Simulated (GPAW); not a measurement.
The Si K edge of atom 2 in CaSi2 (P-3m1), with 3 Si at 2.45 Å and 3 Ca at 3.04 Å (distorted octahedral, site symmetry 3m), was computed in 2 ways: excited-electron core hole (neutral cell) and no core hole. Program and functional: GPAW, LDA, Gaussian full width 0.9 eV up to 4 eV, rising linearly to 3.5 eV at 25 eV; cells of 3 and 9 atoms (the run without a hole in the smaller).

Each run is counted from its own lowest empty level or Fermi level and scaled to a mean of 1 over its first 20 eV.

```csv
E (eV),run 1,run 2
-2.00,0.00,0.00
-1.25,0.00,0.00
-0.50,0.03,0.11
0.25,0.29,1.10
1.00,0.91,1.77
1.75,1.40,1.30
2.50,1.03,0.86
3.25,0.80,1.02
4.00,1.01,1.36
4.75,1.01,1.25
5.50,1.19,1.21
6.25,1.13,1.11
7.00,1.13,1.08
7.75,1.16,1.07
8.50,1.10,1.08
9.25,1.10,1.00
10.00,1.08,1.04
10.75,1.20,1.04
11.50,1.21,0.93
12.25,1.05,0.83
13.00,0.94,0.78
13.75,0.95,0.78
14.50,0.96,0.79
15.25,0.93,0.79
16.00,0.88,0.77
16.75,0.84,0.74
17.50,0.84,0.75
18.25,0.86,0.79
19.00,0.88,0.83
19.75,0.90,0.84
20.50,0.91,0.83
21.25,0.92,0.81
22.00,0.93,0.79
22.75,0.91,0.75
23.50,0.87,0.70
24.25,0.81,0.65
25.00,0.75,0.62
25.75,0.72,0.63
26.50,0.71,0.66
27.25,0.74,0.70
28.00,0.78,0.74
```

**Question.** Which run is which?

Run 1: no core hole (area from −2 to 6 eV 5.9, main maxima 1.8 eV (1.41), 5.7 eV (1.21), 7.5 eV (1.17) and 11.2 eV (1.24)). Run 2: excited-electron core hole (neutral cell) (area from −2 to 6 eV 7.6, main maxima 1.0 eV (1.77), 3.9 eV (1.36), 8.2 eV (1.10) and 10.4 eV (1.06)). With each curve scaled to its own mean, the area from −2 to 6 eV with the hole is 7.6 against 5.9, and the centre of weight from −1 to 20 eV moves by -1.0 eV: the hole pulls the absorber's empty states down.

Run times and hardware (GPAW, LDA, CaSi2, cutoff 430 eV), all on 4 MPI ranks of Intel Xeon 6975P-C (Granite Rapids), shared host:

| run | atoms | k-mesh | spectrum's k-mesh | empty bands | core hole | wall time |
| --- | --- | --- | --- | --- | --- | --- |
| SCF | 3 | 7×7×5 | – | – | – | 5 s |
| core-level spectrum | 3 | 10×10×7 | 8×8×5 | 43 | – | 17 s |
| core-level spectrum | 9 | 4×4×4 | 5×5×5 | 122 | XCH | 90 s |

[Banner, clock and machine lines of the logs are left out without a mark of their own.]

[Logs are printed without paths, hosts, clocks, repeated set-up lines and the standing remarks that a program may print on its own settings, such as how far it seeks lower states.]

[Hosts, paths, dates, database ids (printed as entryN), source tags and the programs' standing remarks are cut or masked in the printed files.]

[Lists of maxima count a maximum above −3 eV only where it reaches 4 % of the highest in the window and stands out from its surroundings by 2 % of it (1.5 % where it reaches 55 %); shoulders and weaker maxima are passed over, and of the rest the first, up to two pre-edge ones and the few strongest are named.]
